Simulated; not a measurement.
# SiC (F-43m): Sb_Si, q = −1

Wanted: the geometry of Sb_Si at charge −1 in SiC (F-43m), and the states that it brings. We take a cell of 54 host atoms with 1 Si taken out and 1 Sb put in.

Program: an electronic-structure code. Level of theory: plane-wave PAW DFT, r2SCAN; relaxation and single points of a defect supercell at fixed charge in a uniform background. Results are calculated unless marked as measured.

### 1. The starting structure

The cell holds 54 atoms: 26 Si, 27 C and 1 Sb. Cell: a = 9.242 Å, b = 9.242 Å, c = 9.242 Å, α = 60.0°, β = 60.0°, γ = 60.0°. It derives from SiC (space group F-43m). Nearest the centre at fractional (0.333, 0.667, 0.667): Sb35 at 0.00 Å, C30 at 1.89 Å, C34 at 1.89 Å, C36 at 1.89 Å, C18 at 1.89 Å, Si25 at 3.08 Å, Si23 at 3.08 Å, Si13 at 3.08 Å. The cell carries charge −1.

Structure file:

```xyz
54
Lattice="0.0000 6.5349 6.5349 6.5349 0.0000 6.5349 6.5349 6.5349 0.0000" Properties=species:S:1:pos:R:3 pbc="T T T"
Si    0.0000    0.0000    0.0000
C     1.0891    1.0891    1.0891
Si    2.1783    2.1783    0.0000
C     3.2674    3.2674    1.0891
Si    4.3566    4.3566    0.0000
C     5.4457    5.4457    1.0891
Si    2.1783    0.0000    2.1783
C     3.2674    1.0891    3.2674
Si    4.3566    2.1783    2.1783
C     5.4457    3.2674    3.2674
Si    6.5349    4.3566    2.1783
C     7.6240    5.4457    3.2674
Si    4.3566    0.0000    4.3566
C     5.4457    1.0891    5.4457
Si    6.5349    2.1783    4.3566
C     7.6240    3.2674    5.4457
Si    8.7132    4.3566    4.3566
C     9.8023    5.4457    5.4457
Si    0.0000    2.1783    2.1783
C     1.0891    3.2674    3.2674
Si    2.1783    4.3566    2.1783
C     3.2674    5.4457    3.2674
Si    4.3566    6.5349    2.1783
C     5.4457    7.6240    3.2674
Si    2.1783    2.1783    4.3566
C     3.2674    3.2674    5.4457
Si    4.3566    4.3566    4.3566
C     5.4457    5.4457    5.4457
Si    6.5349    6.5349    4.3566
C     7.6240    7.6240    5.4457
Si    4.3566    2.1783    6.5349
C     5.4457    3.2674    7.6240
Si    6.5349    4.3566    6.5349
C     7.6240    5.4457    7.6240
Sb    8.7132    6.5349    6.5349
C     9.8023    7.6240    7.6240
Si    0.0000    4.3566    4.3566
C     1.0891    5.4457    5.4457
Si    2.1783    6.5349    4.3566
C     3.2674    7.6240    5.4457
Si    4.3566    8.7132    4.3566
C     5.4457    9.8023    5.4457
Si    2.1783    4.3566    6.5349
C     3.2674    5.4457    7.6240
Si    4.3566    6.5349    6.5349
C     5.4457    7.6240    7.6240
Si    6.5349    8.7132    6.5349
C     7.6240    9.8023    7.6240
Si    4.3566    4.3566    8.7132
C     5.4457    5.4457    9.8023
Si    6.5349    6.5349    8.7132
C     7.6240    7.6240    9.8023
Si    8.7132    8.7132    8.7132
C     9.8023    9.8023    9.8023
```

The host's dielectric constants go in as inputs: 7.06 for the electrons alone, 10.43 with the ions, computed on the host (DFPT, PBEsol, on the r2SCAN cell), and a cell off the functional's own equilibrium shifts the ionic part.

The cell's shortest repeat is 9.2 Å.

The total moment is held at 2 μB.

### 2. Relaxing the atoms, r2SCAN

Each atom starts 0.05 Å or so off its site in a random direction: a symmetric start keeps its symmetry, and would miss off-centre moves and Jahn–Teller distortions. Forces are taken on a 2×2×2 shifted mesh. The cell holds 1 electron more than the neutral one, with a uniform background that keeps it neutral on the whole. The moment is locked at 2 μB to get this spin state; other moments, where tried, are runs of their own.

Contents of qm1_M2.relax/input.yaml:

```yaml
crystal:
  lattice:
    - [0.0, 2.17829624, 2.17829624]
    - [2.17829624, 0.0, 2.17829624]
    - [2.17829624, 2.17829624, 0.0]
  atoms:
    - { symbol: Si, position: [0.0, 0.0, 0.0] }
    - { symbol: C, position: [0.25, 0.25, 0.25] }
  supercell: [3, 3, 3]
  defects: [{ substitution: { at: 34, symbol: Sb } }]
total_charge: -1
basis:
  ecutwfc: 500
  xc_grid: 2
hamiltonian:
  xc: r2scan
  pseudopotentials: { kind: paw, paw: { folder: soft_1 } }
kpoints:
  mp_grid: { grid: [2, 2, 2], shift: [0.5, 0.5, 0.5] }
magnetization:
  spin_polarized: true
  initial_magnetization: 2
  spin_locking: { lock_magnetization: hard }
scf:
  occupations: { method: fixed }
  max_iter: 60
output:
  forces: true
  charged_corrections: { epsilon: 7.06, static_epsilon: 10.43 }
relax:
  f_tol: 0.02
  max_steps: 80
  random_displacement: { amplitude: 0.05, seed: 6459 }
checkpoint:
  write: "../qm1_M2.relax.run"
  compress: false
  write_wavefunctions: true
  write_every: 100000
```

The run is started by

```sh
dft run input.yaml --threads 4 --pin off --max-ram 7536MiB --backend cpu --events-out ev --progress --plain --runs-dir out
```

Numbers of over 12 decimals in the logs are rounded to 6 here.

The program printed:

```text
[... repeated set-up lines and file paths are left out, and long positions are rounded to six places ...]
Warning: This run holds its total moment fixed (magnetization.spin_locking.lock_magnetization: hard) and mixes its density by anderson or broyden (scf.mixing.algorithm, typed or taken by auto). [...]
Engine: dft, x86_64-unknown-linux-gnu
Pseudopotentials: kind: paw
Pseudopotential: Si, paw, valence charge 4, recommended cutoff 500 eV (meta_gga), soft_1/Si.paw
Pseudopotential: C, paw, valence charge 4, recommended cutoff 500 eV (meta_gga), soft_1/C.paw
Pseudopotential: Sb, paw, valence charge 15, recommended cutoff 500 eV (meta_gga), soft_1/Sb.paw
Functional definition: r2SCAN
  parameter k0 = 0.174
  parameter k1 = 0.065
  parameter a1 = 4.9479
  exchange = r2scan_x(k0 = k0, k1 = k1, a1 = a1)
  correlation = r2scan_c
Crystal: 54 atoms, lattice volume = 558.142 Å³
Basis set: ecut = 500 eV, 14163 PW (Γ), exchange–correlation on 144×144×144 points (8 copies of the dense FFT grid, shifted against one another)
Bands: 169, of which v1, the nominal top of the filled ones, is band 114 counted from 1 (113 counted from 0)
Symmetry: 1 space group operations
k-points: 4 of 8 (time reversal used)
Non-local potential: Si, projectors of the file, l = 0: 2, l = 1: 2, l = 2: 1
Non-local potential: C, projectors of the file, l = 0: 2, l = 1: 2, l = 2: 1
Non-local potential: Sb, projectors of the file, l = 0: 2, l = 1: 2, l = 2: 2, l = 3: 1
PAW form: soft (Blöchl's): semilocal exchange-correlation on the pseudo side does not see the compensation charge
PAW frozen core: Si, regenerated for the run's functional (the file was generated under x = pbe(κ = 0.804, μ = 0.219515), c = pbe(β = 0.066725))
PAW frozen core: C, regenerated for the run's functional (the file was generated under x = pbe(κ = 0.804, μ = 0.219515), c = pbe(β = 0.066725))
PAW frozen core: Sb, regenerated for the run's functional (the file was generated under x = pbe(κ = 0.804, μ = 0.219515), c = pbe(β = 0.066725))
PAW one-centre angular grid: Si, 302 points (default); XC on 160 Gauss nodes
PAW one-centre angular grid: C, 302 points (default); XC on 219 of its mesh's 2255 points in the sphere
PAW one-centre angular grid: Sb, 590 points (default); XC on 160 Gauss nodes
Initial density: superposition of atomic densities (chi_scale 0.1, normalization cell)
Starting moments: Σ|m| = 2 μB on 54 of 54 sites
Initial wavefunctions: pseudopotential atomic-orbital guess
Functional: x = r2scan, c = r2scan; τ floored in thin density (d = 2e-4 eV/Å³)
SCF iter   1: F=—  HF=-29941.249944 eV  |F-HF|=—  |Δ(HF+E_count)|=         —  Δρ=7.28e-2 (↑7.05e-2 ↓7.28e-2)  dr2=1.43e2  dr2_τ=3.84e0  dr2_m=1.59e-2  M=2.000 μB ∫|m|=2.000 μB  β_m=1.20  ethr=3.10e-3  ⟨swp⟩=5.0  Hψ=4670  notcnv=0  defer=400
preconditioner: auto → Resta (q_TF=auto, 2.350 Å⁻¹)  ε∞=3.9  [insulator: Δε(μ)=0.050 eV  Ē_g=13.741 eV  n_scr=112 (ndim 8)  ℏωp=23.2 eV  f_vac=0.000  ε∞_Penn≈3.9]
spin=Collinear: Resta preconditioning applied to the charge; magnetization (m = ρ↑ − ρ↓) channel mixes plain (no charge-response kernel on spin).
SCF iter   2: F=—  HF=-29913.415186 eV  |F-HF|=—  |Δ(HF+E_count)|=    2.78e1  Δρ=4.20e-2 (↑4.18e-2 ↓4.20e-2)  dr2=4.74e1  dr2_τ=1.88e-1  dr2_m=4.11e-4  M=2.000 μB ∫|m|=2.015 μB  β_m=1.20  ethr=3.10e-3  ⟨swp⟩=3.0  Hψ=2349  notcnv=0  defer=415  κ⁻¹=1.0e0(r=1)
SCF iter   3: F=—  HF=-29904.135088 eV  |F-HF|=—  |Δ(HF+E_count)|=    9.28e0  Δρ=1.56e-2 (↑1.56e-2 ↓1.56e-2)  dr2=3.78e0  dr2_τ=1.70e-2  dr2_m=4.02e-4  M=2.000 μB ∫|m|=2.046 μB  β_m=1.20  ethr=3.10e-3  ⟨swp⟩=3.0  Hψ=2129  notcnv=0  defer=412  κ⁻¹=6.2e-2(r=2)
SCF iter   4: F=—  HF=-29904.477892 eV  |F-HF|=—  |Δ(HF+E_count)|=   3.43e-1  Δρ=1.04e-2 (↑1.04e-2 ↓1.03e-2)  dr2=1.35e0  dr2_τ=7.31e-3  dr2_m=7.67e-5  M=2.000 μB ∫|m|=2.040 μB  β_m=1.20  ethr=1.66e-3  ⟨swp⟩=3.0  Hψ=2100  notcnv=0  defer=415  κ⁻¹=3.3e-3(r=3)
SCF iter   5: F=—  HF=-29904.704797 eV  |F-HF|=—  |Δ(HF+E_count)|=   2.27e-1  Δρ=1.16e-3 (↑1.15e-3 ↓1.16e-3)  dr2=2.08e-2  dr2_τ=4.33e-4  dr2_m=2.35e-4  M=2.000 μB ∫|m|=2.034 μB  β_m=1.20  ethr=5.90e-4  ⟨swp⟩=3.0  Hψ=1893  notcnv=0  defer=417  κ⁻¹=1.0e-4(r=4)
SCF iter   6: F=—  HF=-29904.710428 eV  |F-HF|=—  |Δ(HF+E_count)|=   5.63e-3  Δρ=7.11e-4 (↑6.99e-4 ↓7.11e-4)  dr2=8.00e-3  dr2_τ=4.42e-5  dr2_m=1.39e-5  M=2.000 μB ∫|m|=2.033 μB  β_m=1.20  ethr=9.11e-6  ⟨swp⟩=2.8  Hψ=1854  notcnv=0  defer=424  κ⁻¹=3.8e-5(r=5)
SCF iter   7: F=—  HF=-29904.711089 eV  |F-HF|=—  |Δ(HF+E_count)|=   6.61e-4  Δρ=3.03e-4 (↑2.90e-4 ↓3.03e-4)  dr2=1.20e-3  dr2_τ=7.79e-6  dr2_m=1.61e-5  M=2.000 μB ∫|m|=2.033 μB  β_m=1.20  ethr=3.51e-6  ⟨swp⟩=2.0  Hψ=2280  notcnv=0  defer=424  κ⁻¹=8.2e-6(r=6)
SCF iter   8: F=—  HF=-29904.711607 eV  |F-HF|=—  |Δ(HF+E_count)|=   5.18e-4  Δρ=1.61e-4 (↑1.57e-4 ↓1.61e-4)  dr2=4.15e-4  dr2_τ=2.26e-6  dr2_m=2.70e-6  M=2.000 μB ∫|m|=2.033 μB  β_m=1.20  ethr=5.27e-7  ⟨swp⟩=2.1  Hψ=1734  notcnv=0  defer=424  κ⁻¹=2.3e-6(r=7)
SCF iter   9: F=—  HF=-29904.711760 eV  |F-HF|=—  |Δ(HF+E_count)|=   1.53e-4  Δρ=4.66e-5 (↑4.55e-5 ↓4.66e-5)  dr2=4.12e-5  dr2_τ=2.50e-7  dr2_m=3.60e-7  M=2.000 μB ∫|m|=2.033 μB  β_m=1.20  ethr=1.82e-7  ⟨swp⟩=2.2  Hψ=1922  notcnv=0  defer=424  κ⁻¹=3.1e-7(r=8)
SCF iter  10: F=—  HF=-29904.711774 eV  |F-HF|=—  |Δ(HF+E_count)|=   1.34e-5  Δρ=1.96e-5 (↑1.86e-5 ↓1.96e-5)  dr2=7.03e-6  dr2_τ=3.11e-8  dr2_m=1.01e-7  M=2.000 μB ∫|m|=2.033 μB  β_m=1.20  ethr=4.39e-9  ⟨swp⟩=4.5  Hψ=4078  notcnv=0  κ⁻¹=1.5e-7(r=8)
SCF iter  11: F=-29904.711772 eV  HF=-29904.711773 eV  |F-HF|=5.37e-7  |Δ(HF+E_count)|=   1.15e-6  Δρ=1.11e-5 (↑1.10e-5 ↓1.11e-5)  dr2=2.38e-6  dr2_τ=9.14e-9  dr2_m=1.94e-8  M=2.000 μB ∫|m|=2.033 μB  ethr=3.08e-9  ⟨swp⟩=3.5  Hψ=3214  notcnv=0
SCF 1 converged in 11 iterations: F = -29904.711772 eV  dr2 = 2.38e-6
  greatest PAW one-centre occupation: 0.996 electrons in one spin orbital (limit 2), on the Sb atom at site 34 (counted from 0), in its partial waves of l = 2
relax step   1: F+E_penalty+E_count = -29904.71177200 eV  Δ(F+E_penalty+E_count) = +0.000e0 eV  max|allowed force component| = 5.147e0 eV/Å  Δτ_max = 0.0000 Å  (11 SCF iters, dr2 threshold 1.00e-5 eV, accepted)
[... the SCF cycles and remarks between the steps are left out from here to the last step ...]
relax step   2: F+E_penalty+E_count = -29908.03850979 eV  Δ(F+E_penalty+E_count) = -3.327e0 eV  max|allowed force component| = 1.188e0 eV/Å  Δτ_max = 0.1687 Å  (8 SCF iters, dr2 threshold 1.00e-4 eV, accepted)
[...]
SCF iter   3: F=—  HF=-29908.530449 eV  |F-HF|=—  |Δ(HF+E_count)|=   4.83e-6  Δρ=3.07e-5 (↑3.07e-5 ↓2.53e-5)  dr2=2.30e-5  dr2_τ=2.20e-8  dr2_m=8.58e-8  M=2.000 μB ∫|m|=2.029 μB  β_m=1.20  ethr=1.41e-8  ⟨swp⟩=2.4  Hψ=1798  notcnv=0  defer=417  κ⁻¹=1.3e-1(r=2)
SCF iter   4: F=—  HF=-29908.530449 eV  |F-HF|=—  |Δ(HF+E_count)|=   3.93e-7  Δρ=1.32e-5 (↑8.22e-6 ↓1.32e-5)  dr2=3.47e-6  dr2_τ=1.14e-8  dr2_m=5.63e-8  M=2.000 μB ∫|m|=2.029 μB  β_m=1.20  ethr=1.01e-8  ⟨swp⟩=2.0  Hψ=1825  notcnv=0  defer=418  κ⁻¹=3.8e-2(r=3)
SCF iter   5: F=—  HF=-29908.530450 eV  |F-HF|=—  |Δ(HF+E_count)|=   1.08e-6  Δρ=3.77e-6 (↑3.77e-6 ↓3.41e-6)  dr2=2.29e-7  dr2_τ=7.32e-10  dr2_m=2.67e-9  M=2.000 μB ∫|m|=2.029 μB  β_m=1.20  ethr=1.52e-9  ⟨swp⟩=2.0  Hψ=1828  notcnv=0  defer=418  κ⁻¹=2.2e-3(r=4)
SCF iter   6: F=—  HF=-29908.530450 eV  |F-HF|=—  |Δ(HF+E_count)|=   8.43e-8  Δρ=1.80e-6 (↑1.80e-6 ↓1.70e-6)  dr2=4.25e-8  dr2_τ=2.53e-10  dr2_m=2.04e-9  M=2.000 μB ∫|m|=2.029 μB  β_m=1.20  ethr=4.39e-11  ⟨swp⟩=4.0  Hψ=3938  notcnv=0  κ⁻¹=1.1e-3(r=5)
SCF iter   7: F=—  HF=-29908.530450 eV  |F-HF|=—  |Δ(HF+E_count)|=   3.87e-8  Δρ=7.71e-7 (↑7.71e-7 ↓6.15e-7)  dr2=6.40e-9  dr2_τ=5.89e-11  dr2_m=4.21e-10  M=2.000 μB ∫|m|=2.029 μB  β_m=1.20  ethr=1.86e-11  ⟨swp⟩=3.5  Hψ=3216  notcnv=0  κ⁻¹=3.2e-4(r=6)
SCF iter   8: F=-29908.530450 eV  HF=-29908.530450 eV  |F-HF|=6.08e-10  |Δ(HF+E_count)|=   6.22e-9  Δρ=3.63e-7 (↑3.63e-7 ↓3.53e-7)  dr2=2.00e-9  dr2_τ=7.92e-12  dr2_m=3.15e-11  M=2.000 μB ∫|m|=2.029 μB  ethr=2.81e-12  ⟨swp⟩=3.0  Hψ=3139  notcnv=0
SCF 9 converged in 8 iterations: F = -29908.530450 eV  dr2 = 2.00e-9
relax step   9: F+E_penalty+E_count = -29908.53045044 eV  Δ(F+E_penalty+E_count) = -5.305e-5 eV  max|allowed force component| = 1.451e-2 eV/Å  Δτ_max = 0.0010 Å  (8 SCF iters, accepted)
NSCF: frozen V_eff on 4 k-points
the band table was solved once a step of the walk had ended and its energy, with any forces and stress, was formed, with the checks that follow a solve (7903 applications of the Hamiltonian). They found nothing against the state; [...]
iter 1 solved again at ethr=1.00e-12 eV; its pass at ethr=3.10e-3 eV (dr2=2.01e-9 eV) is discarded
SCF iter   1: F=—  HF=-29908.530450 eV  |F-HF|=—  |Δ(HF+E_count)|=         —  Δρ=3.64e-7 (↑3.64e-7 ↓3.54e-7)  dr2=2.00e-9  dr2_τ=7.91e-12  dr2_m=3.18e-11  M=2.000 μB ∫|m|=2.029 μB  β_m=1.20  ethr=1.00e-12  ⟨swp⟩=2.0  Hψ=4528  notcnv=0
SCF iter   2: F=-29908.530450 eV  HF=-29908.530450 eV  |F-HF|=4.51e-10  |Δ(HF+E_count)|=  4.22e-10  Δρ=2.80e-7 (↑2.80e-7 ↓2.61e-7)  dr2=1.26e-9  dr2_τ=3.95e-12  dr2_m=3.52e-12  M=2.000 μB ∫|m|=2.029 μB  ethr=1.00e-12  ⟨swp⟩=2.0  Hψ=2093  notcnv=0
SCF 10 converged in 2 iterations: F = -29908.530450 eV  dr2 = 1.26e-9
NSCF: frozen V_eff on 4 k-points
the band table was solved once a step of the walk had ended and its energy, with any forces and stress, was formed, with the checks that follow a solve (4985 applications of the Hamiltonian). They found nothing against the state; [...]
SCF converged after 2 iterations
Stability not checked: this state was not tested for a lower state beside it, because the mixer in use, unlike msr1, does not test its closes by its own steps (another_mixer; see scf.mixing.algorithm and scf.lower_state_search)
Magnetization: 2.0000 μB (115.0000 up, 113.0000 down)
Absolute magnetization: 2.0311 μB (∫|ρ↑−ρ↓|, with the PAW one-centre terms)
Spin contamination: 0.0028 ħ² per cell (⟨S²⟩ above its minimum at these occupations)
Per-site moments (μB) at R_I (Å): [(0.00779771, 0.777410), (0.00552437, 0.776627), (0.00788958, 0.776744), [... 51 left out ...]
Free energy (F): -29908.530450 eV
Harris-Foulkes:  -29908.530450 eV  (|F-HF|=4.51e-10)
Internal energy: -29908.530450 eV  (E = F + TS)
E sigma→0 (E₀):  -29908.530450 eV
Fermi energy:    12.448899 (↑ 12.946434, ↓ 9.613488) eV
--- Per-component energies (eV) ---
  E_band       = 572.853442
  E_kinetic    = 3766.472762
  E_local      = -4474.560515  (includes V_loc(G=0)·N_el)
  E_nonlocal   = 1566.731988
  E_hartree    = 1718.727436
  E_xc         = -2791.383997
  E_vxc        = -3246.278401  (∫ρ·V_xc dr)
  E_paw        = -20792.656138  (= ΣΔE_a)
  E_vpaw       = -629.642646  (= ΣTr[D̂ρ^β])
  E_aug_tail   = 0.000429  (compensation charges beyond the density's cutoff)
  E_vtau       = 152.674920  (kinetic-family band-sum trace: ∫τ·v_τ [+ j·A + Jᵃ·Aᵃ] dr)
  E_ewald      = -8899.712318
  E_core_change = -2.150099  (= ΣΔE_core)
  E_smearing   = -0.000000  (= −TS)
  E_closure    = 0.000000  (closes the sum)
  E_deformation_potential = -18.440305  (in the stress; not in F)
  Σ components = -29908.530450   (vs F -29908.530450, Δ=0.00e0)
--- Forces (eV/Å), atoms counted from 1 ---
  atom   1  Si     0.00408273     0.00116762    -0.00551170
  atom   2  C     -0.00345372     0.00269498     0.00286753
  [... 2 atoms left out ...]
  atom   5  Si     0.00204424     0.00036860     0.00028581
  [... 7 atoms left out ...]
  atom  13  Si    -0.00269726    -0.00141685    -0.00358408
  [... 4 atoms left out ...]
  atom  18  C     -0.00332363    -0.00272512    -0.00298077
  [... 4 atoms left out ...]
  atom  23  Si     0.01147515    -0.01452555     0.00668329
  [... 6 atoms left out ...]
  atom  30  C     -0.00761467    -0.00286259    -0.00922077
  atom  31  Si     0.00207410     0.00803294    -0.00264108
  [... 2 atoms left out ...]
  atom  34  C     -0.00040533    -0.00119583    -0.00574232
  atom  35  Sb     0.00948174    -0.00535953     0.01120634
  atom  36  C     -0.00384093    -0.00037879    -0.00189594
  [... 16 atoms left out ...]
  atom  53  Si     0.00027698     0.00497546     0.00035368
  [... 1 atom left out ...]
  max |Σ_I F_I| component: 1.22e-3 eV/Å
--- Charged-cell corrections in eV (Makov–Payne, q = -1.000 e, ε = 10.430) ---
  F (periodic)     = -29908.530450  (uncorrected; the corrections below are reported, never added to it)
  E_corr1          = +0.242156  (monopole, q²α_M/2εL)
  F Makov-Payne    = -29908.288294  (F + E_corr1; no measured alignment; for a localised charge, not one spread in a band: unchecked)
  no potential alignment in this run, which stands beside a crystal: run the host's input off dft write-host-input, and read the two finished runs by dft place-levels (neither reads a slab, a wire or a sheet, whose cell leaves a vacuum)
--- Band table (eV; the first three rows and the last of 8) ---
  k-point 0 ↑: bands = ["-20.1226", "-20.1212", "-20.1143", "-20.0211", [... 161 left out ...] "18.6118", "18.6476", "18.6483", "18.8379"]
  k-point 1 ↑: bands = ["-20.1226", "-20.1212", "-20.1143", "-20.0211", [... 161 left out ...] "18.3137", "18.4871", "18.5013", "18.5931"]
  [... further k-points left out ...]
--- Relaxed structure (9 steps of the walk, 8 accepted, 0 SCFs on fresh bases) ---
  F+E_penalty+E_count = -29908.53045044 eV   max|allowed force component| = 1.451e-2 eV/Å
  atoms:
    - { symbol: Si, position: [0.000132, 0.000117, 0.000100] }
    - { symbol: C, position: [0.083927, 0.082988, 0.083234] }
    [... 2 atoms left out ...]
    - { symbol: Si, position: [-0.004120, 0.005247, 0.666143] }
    [... 7 atoms left out ...]
    - { symbol: Si, position: [-0.003640, 0.666497, 0.005102] }
    [... 4 atoms left out ...]
    - { symbol: C, position: [0.061229, 0.757618, 0.757455] }
    [... 4 atoms left out ...]
    - { symbol: Si, position: [0.333139, 0.005156, 0.666001] }
    [... 6 atoms left out ...]
    - { symbol: C, position: [0.424556, 0.394305, 0.757523] }
    - { symbol: Si, position: [0.332642, 0.666239, 0.005234] }
    [... 2 atoms left out ...]
    - { symbol: C, position: [0.424269, 0.757710, 0.394354] }
    - { symbol: Sb, position: [0.333149, 0.665925, 0.666304] }
    - { symbol: C, position: [0.424160, 0.757342, 0.757240] }
    [... 16 atoms left out ...]
    - { symbol: Si, position: [0.672176, 0.665960, 0.666010] }
    [... 1 atom left out ...]
```

Run time: 9.6 min. Hardware: 4 threads of Intel Xeon Platinum 8259CL at 2.50GHz (Skylake/Cascade Lake), shared host; peak memory 3.5 GiB.

Relaxation path:

```tsv
step	energy less that of the first step (eV)	largest force component (eV/Å)
1	0.0000	5.1471
2	-3.3267	1.1875
3	-3.8130	0.1330
4	-3.8127	0.1657
5	-3.8184	0.0256
6	-3.8185	0.0075
7	-3.8186	0.0056
8	-3.8186	0.0143
9	-3.8187	0.0145
```

Relaxation step 4 was tried and not accepted.

The atoms that moved most (Å, from the sites as typed, ahead of the random displacement):

```tsv
atom	dx	dy	dz	length
C30	-0.097	0.100	-0.096	0.169
C18	0.099	-0.096	-0.096	0.168
C34	-0.095	-0.097	0.099	0.168
C36	0.096	0.096	0.096	0.166
Si5	0.031	-0.031	0.006	0.044
Si53	-0.009	0.031	0.030	0.044
Si21	0.009	-0.027	0.033	0.044
Si31	0.032	0.029	-0.008	0.044
```

The largest force component ends at 0.0145 eV/Å, within the tolerance of 0.02 eV/Å. The energy fell by 3.82 eV, counted from the randomly displaced start.

Neighbours of Sb35 at the end:

```tsv
atom	distance (Å)
C30	2.050
C18	2.052
C34	2.052
C36	2.063
Si29	3.109
Si33	3.111
Si17	3.112
Si47	3.121
Si25	3.121
Si13	3.122
Si51	3.123
Si21	3.125
Si5	3.126
Si31	3.131
Si53	3.132
Si23	3.134
```

(Part 1 of 2 ends here.)

[Logs are printed without paths, hosts, clocks, repeated set-up lines and the standing remarks that a program may print on its own settings, such as how far it seeks lower states.]

[Hosts, paths, dates, database ids (printed as entryN), source tags and the programs' standing remarks are cut or masked in the printed files.]

[A defect's name tells the site on which it was built; relaxed atoms can leave that site.]

[For some hosts the program warned that the k-mesh of the response run may be too coarse for force constants and the static dielectric constant; such warnings are not shown here.]
